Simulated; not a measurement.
# Dielectric function and optical constants of Bi

Aim: the dielectric function of Bi, and the optical constants that follow from it. The cell comes from an older database entry, whose edges can differ from later determinations, mostly by under a per cent.

Main program and level: unnamed code; DFT, r2SCAN, plane-wave PAW, default files, scalar-relativistic, independent-particle optical response without local fields.

The database entry behind the starting cell lists a temperature near 78 K, so it need not match the best structure at ambient conditions.

## 1. The structure

The structure is trigonal, space group R-3m (No. 166). The conventional cell has a = 4.535 Å, b = 4.535 Å, c = 11.814 Å, α = 90.00°, β = 90.00°, γ = 120.00°. Nearest to Bi lie 3 Bi at 3.06 Å.

## 2. Ground state and bands

The self-consistent density comes first; it also tells whether there is a gap, which decides the occupations and the need for a Drude term.

This step: DFT, r2SCAN, plane-wave PAW, default files, scalar-relativistic, ground state.

input.yaml reads:

```yaml
crystal:
  lattice:
    - [2.2675, 1.3091417354, 3.938]
    - [-2.2675, 1.3091417354, 3.938]
    - [0.0, -2.6182834708, 3.938]
  atoms:
    - { symbol: Bi, position: [0.766, 0.766, 0.766] }
    - { symbol: Bi, position: [0.234, 0.234, 0.234] }
kpoints:
  mp_grid: { grid: [7, 7, 7] }
  band_path:
    path:
      - [[0.0, 0.0, 0.0], [0.5, 0.0, 0.0], [0.5, 0.24034345, -0.24034345]]
      - [[0.75965655, 0.5, 0.24034345], [0.5, 0.5, 0.5], [0.0, 0.0, 0.0], [0.37017172, 0.0, -0.37017172]]
      - [[0.62982828, 0.37017172, 0.0], [0.5, 0.5, 0.0], [0.62982828, 0.62982828, 0.24034345], [0.5, 0.5, 0.5]]
      - [[0.5, 0.0, 0.0], [0.75965655, 0.37017172, 0.37017172]]
    npoints: 5
scf:
  occupations: { method: fermi_dirac, width: 0.05 }
  n_extra_bands: 6
hamiltonian:
  xc: r2scan
  pseudopotentials: { kind: paw }
output:
  forces: true
  stress: true
  populations: true
  write_bands: true
```

Launch:

```
$ dft run input.yaml --threads 4 --pin off --max-ram 8192MiB --backend cpu --events-out ev --progress --plain --runs-dir out
```

Numbers of over 12 decimals in the logs are rounded to 6 here.

What it wrote:

```text
scf.n_extra_bands = 6 over 15 filled bands (N_el = 30.0): the run solves 21 bands
Engine: dft, x86_64-unknown-linux-gnu
Pseudopotentials: kind: paw
Pseudopotential: Bi, paw, valence charge 15, recommended cutoff 500 eV (meta_gga), Bi.paw
Functional definition: r2SCAN
  parameter k0 = 0.174
  parameter k1 = 0.065
  parameter a1 = 4.9479
  exchange = r2scan_x(k0 = k0, k1 = k1, a1 = a1)
  correlation = r2scan_c
Crystal: 2 atoms, lattice volume = 70.139 Å³
Basis set: ecut = 500 eV, 1785 PW (Γ), exchange–correlation on 144×144×144 points (64 copies of the dense FFT grid, shifted against one another)
Bands: 21, of which v1, the nominal top of the filled ones, is band 15 counted from 1 (14 counted from 0)
Symmetry: 12 space group operations
Space group: R-3m (ITA 166), of the structure as read, at distance tolerance 4.1e-5 Å
k-points: 44 of 343
Non-local potential: Bi, projectors of the file, l = 0: 2, l = 1: 2, l = 2: 2, l = 3: 2
PAW form: soft (Blöchl's): semilocal exchange-correlation on the pseudo side does not see the compensation charge
PAW frozen core: Bi, regenerated for the run's functional (the file was generated under x = pbe(κ = 0.804, μ = 0.219515), c = pbe(β = 0.066725))
PAW one-centre angular grid: Bi, 590 points (default); XC on 160 Gauss nodes
Initial density: superposition of atomic densities (neutral atoms: chi_scale 0, normalization atom), corrected by the library's trained network
Initial wavefunctions: pseudopotential atomic-orbital guess
Functional: x = r2scan, c = r2scan; τ floored in thin density (d = 2e-4 eV/Å³)
SCF iter   1: F=—  HF=-24822.110985 eV  |F-HF|=—  |Δ(HF+E_count)|=         —  Δρ=3.17e-3  dr2=4.53e-3  dr2_τ=1.49e-3  ethr=1.77e-3  ⟨swp⟩=7.0  Hψ=4690  notcnv=0  defer=4
preconditioner: auto → none  [insulator: Δε(μ)=0.293 eV  Ē_g=22.859 eV  σ=0.050 eV  W_gap=0.90  n_scr=14 (ndim 8)  ℏωp=24.3 eV  f_vac=0.003  D(μ)=0.08/eV (n_scr^D=0)  ε∞_Penn≈2.1]
SCF iter   2: F=—  HF=-24822.119172 eV  |F-HF|=—  |Δ(HF+E_count)|=   8.19e-3  Δρ=1.49e-3  dr2=7.07e-4  dr2_τ=6.83e-5  ethr=1.51e-5  ⟨swp⟩=2.5  Hψ=2159  notcnv=0  defer=60
SCF iter   3: F=—  HF=-24822.120418 eV  |F-HF|=—  |Δ(HF+E_count)|=   1.25e-3  Δρ=5.36e-4  dr2=1.02e-4  dr2_τ=7.16e-6  ethr=2.36e-6  ⟨swp⟩=2.0  Hψ=1084  notcnv=0  defer=60
SCF iter   4: F=—  HF=-24822.120568 eV  |F-HF|=—  |Δ(HF+E_count)|=   1.50e-4  Δρ=1.03e-4  dr2=8.20e-6  dr2_τ=3.28e-7  ethr=3.39e-7  ⟨swp⟩=2.0  Hψ=1524  notcnv=0  defer=60
SCF iter   5: F=—  HF=-24822.120572 eV  |F-HF|=—  |Δ(HF+E_count)|=   3.24e-6  Δρ=2.51e-5  dr2=2.99e-7  dr2_τ=8.57e-9  ethr=2.73e-8  ⟨swp⟩=2.0  Hψ=1524  notcnv=0  defer=60
SCF iter   6: F=-24822.120572 eV  HF=-24822.120572 eV  |F-HF|=9.17e-9  |Δ(HF+E_count)|=   4.83e-7  Δρ=5.05e-6  dr2=1.25e-8  dr2_τ=6.45e-10  ethr=3.33e-10  ⟨swp⟩=9.8  Hψ=5320  notcnv=0
SCF 1 converged in 6 iterations: F = -24822.120572 eV  dr2 = 1.25e-8
  greatest PAW one-centre occupation: 0.986 electrons in one spin orbital (limit 2), on the Bi atom at site 1 (counted from 0), in its partial waves of l = 2
NSCF: frozen V_eff on 49 k-points
SCF converged after 6 iterations
Free energy (F): -24822.120572 eV
Harris-Foulkes:  -24822.120572 eV  (|F-HF|=9.17e-9)
Internal energy: -24822.119748 eV  (E = F + TS)
E sigma→0 (E₀):  -24822.120160 eV
Entropy (-TS):   -0.000824 eV (-0.412 meV/atom)
Fermi energy:    9.680395 eV
--- Per-component energies (eV) ---
  E_band       = -237.292144
  E_kinetic    = 602.915415
  E_local      = -3112.782128  (includes V_loc(G=0)·N_el)
  E_nonlocal   = 1121.647838
  E_hartree    = 1016.760398
  E_xc         = -280.989900
  E_vxc        = -312.114189  (∫ρ·V_xc dr)
  E_paw        = -21377.890642  (= ΣΔE_a)
  E_vpaw       = -592.181114  (= ΣTr[D̂ρ^β])
  E_aug_tail   = -0.000547  (compensation charges beyond the density's cutoff)
  E_vtau       = 21.704673  (kinetic-family band-sum trace: ∫τ·v_τ [+ j·A + Jᵃ·Aᵃ] dr)
  E_ewald      = -2793.531276
  E_core_change = 1.751094  (= ΣΔE_core)
  E_smearing   = -0.000824  (= −TS)
  E_closure    = 0.000000  (closes the sum)
  Σ components = -24822.120572   (vs F -24822.120572, Δ=0.00e0)
--- Forces (eV/Å), atoms counted from 1 ---
  atom   1  Bi    -0.00000000    -0.00000000    -0.02104908
  atom   2  Bi     0.00000000     0.00000000     0.02104908
  max |Σ_I F_I| component: 1.85e-17 eV/Å
--- Stress (GPa, compression-positive) ---
        1.118961       0.000000      -0.000000
        0.000000       1.118961      -0.000000
       -0.000000      -0.000000       1.340380
  P = ⅓ Tr σ = 1.1928 GPa (11.928 kbar)
--- Band table (eV; the first three rows and the last of 44) ---
  k-point 0: bands = [... 11 lower, 2.1232, 8.0602, 8.3021, 8.3021, 12.2919, 12.7789, 12.7789, 15.7703, ... 2 higher]
  k-point 1: bands = [... 11 lower, 1.6290, 8.1304, 8.2909, 8.3755, 11.8785, 12.1277, 12.3264, 15.1390, ... 2 higher]
  k-point 2: bands = [... 11 lower, 0.4599, 8.1578, 8.2949, 8.7093, 10.7020, 11.2667, 11.4623, 15.5697, ... 2 higher]
  k-point 43: bands = [... 11 lower, -0.5441, 6.8422, 8.3394, 8.8371, 10.8338, 11.1780, 12.8849, 16.5968, ... 2 higher]
--- Löwdin populations: 2 sites ---
  site symbol       q [e]
     0     Bi     14.9696
     1     Bi     14.9696
  spilling = 0.002026 (of n_electrons = 30.000000)
```

Wall time 7.8 s (4 threads of Intel Xeon at 2.50GHz (Skylake/Cascade Lake), shared host); peak memory 0.62 GiB; 25 s of CPU time.

The column dr2 measures how far the density is from self-consistency, as an energy; F and HF (Harris–Foulkes) agree once it is small.

Read-outs, printed or worked out from the files:

```
free energy         : -24822.1206 eV
Fermi energy        : 9.680 eV
electrons           : 30
symmetry operations : 12
pressure            : 1.193 GPa
volume              : 70.14 Å³
gap on the path     : 0 eV
```

There are states at the Fermi level within the smearing, so the occupations stay smeared and the carriers get a Drude term. The cell is left with a pressure of 1.2 GPa and forces up to 0.02 eV/Å, as it stands unrelaxed at this level.

Electronic bands along the path, in eV, zero at the Fermi level; # counts the bands kept:

```
          point      #2     #3     #4     #5     #6    #7    #8    #9
              Γ   -7.56  -1.62  -1.38  -1.38   2.61  3.10  3.10  6.09
0.40 of the way   -8.47  -1.54  -1.39  -1.20   1.72  2.14  2.30  5.46
              L  -10.93  -1.44  -1.33  -0.25  -0.13  0.64  1.09  8.06
0.40 of the way  -10.93  -3.14  -2.07  -1.25   0.70  2.35  3.23  7.29
             B1  -10.58  -4.32  -4.22  -0.50   0.90  5.32  5.34  6.46
      jump to B  -10.58  -4.32  -4.22  -0.50   0.90  5.32  5.34  6.46
0.40 of the way  -10.23  -3.94  -3.24  -0.15   0.59  4.34  4.70  6.33
              Z  -10.28  -0.80  -0.72  -0.72   0.70  0.70  0.85  7.53
0.40 of the way   -9.23  -1.06  -1.06  -1.01   1.39  1.51  1.51  5.95
              Γ   -7.56  -1.62  -1.38  -1.38   2.61  3.10  3.10  6.09
0.40 of the way   -8.76  -2.40  -0.92  -0.90   0.98  1.38  3.56  5.14
              X  -10.62  -4.61  -2.64  -2.62   3.21  3.25  5.09  6.25
      jump to Q  -10.62  -4.61  -2.64  -2.62   3.21  3.25  5.09  6.25
0.60 of the way   -9.92  -4.89  -3.12  -3.04   2.90  4.73  5.37  7.02
              F   -9.76  -4.93  -3.22  -3.12   2.61  5.20  5.78  7.19
0.40 of the way   -9.87  -4.90  -3.08  -3.05   2.75  4.88  5.47  7.03
             P1  -10.28  -4.68  -2.65  -2.49   2.95  3.67  5.04  6.33
0.40 of the way  -10.22  -3.85  -2.00  -1.64   2.20  2.49  4.73  5.97
              Z  -10.28  -0.80  -0.72  -0.72   0.70  0.70  0.85  7.53
      jump to L  -10.93  -1.44  -1.33  -0.25  -0.13  0.64  1.09  8.06
0.40 of the way  -10.81  -2.92  -1.78  -1.35   1.23  1.79  2.58  6.63
              P  -10.28  -4.68  -2.65  -2.49   2.95  3.67  5.04  6.33
```

The electronic bands as a text plot (rows in eV, shown from -8.0 to 6.2 only; labels by their first letter):

```
    5.9 |**  **                 ** ******         **  ***     *
    5.3 |  **        ****         *    *****************       **
    4.7 |                **                      *  *   *
    4.1 |           *    **                *    *             *
    3.5 |                  *             **   **     *   *      *
    2.9 |**        *       *       ******     ****  ****       **
    2.4 |****      *        *     *******         **    *    ***
    1.8 |  ****   *             ***         **           **  **
    1.2 |    *****   ***    *  ***       ***             ** **
    0.6 |      ******   **** **            *              ***
    0.0 |       **      *****
   -0.6 |      *     ***     ***         **               ***
   -1.2 |************       *   ************             ** **
   -1.8 |******    *        *      ******   **          *** ***
   -2.4 |         *        *             **   **     ***      ***
   -3.0 |          **    ***               *    *****    *   *
   -3.6 |            **                                 *     *
   -4.2 |           *******                 **        **       *
   -4.7 |                                     ********          *
   -5.3 |
   -5.9 |
   -6.5 |
   -7.1 |
   -7.7 |**                        ******
         Γ      L     B|B     Z      Γ        X|Q F  P    Z|L   P
```

(Part 1 of 2 ends here.)

[Logs are printed without paths, hosts, clocks, repeated set-up lines and the standing remarks that a program may print on its own settings, such as how far it seeks lower states.]

[Hosts, paths, dates, database ids (printed as entryN), source tags and the programs' standing remarks are cut or masked in the printed files.]
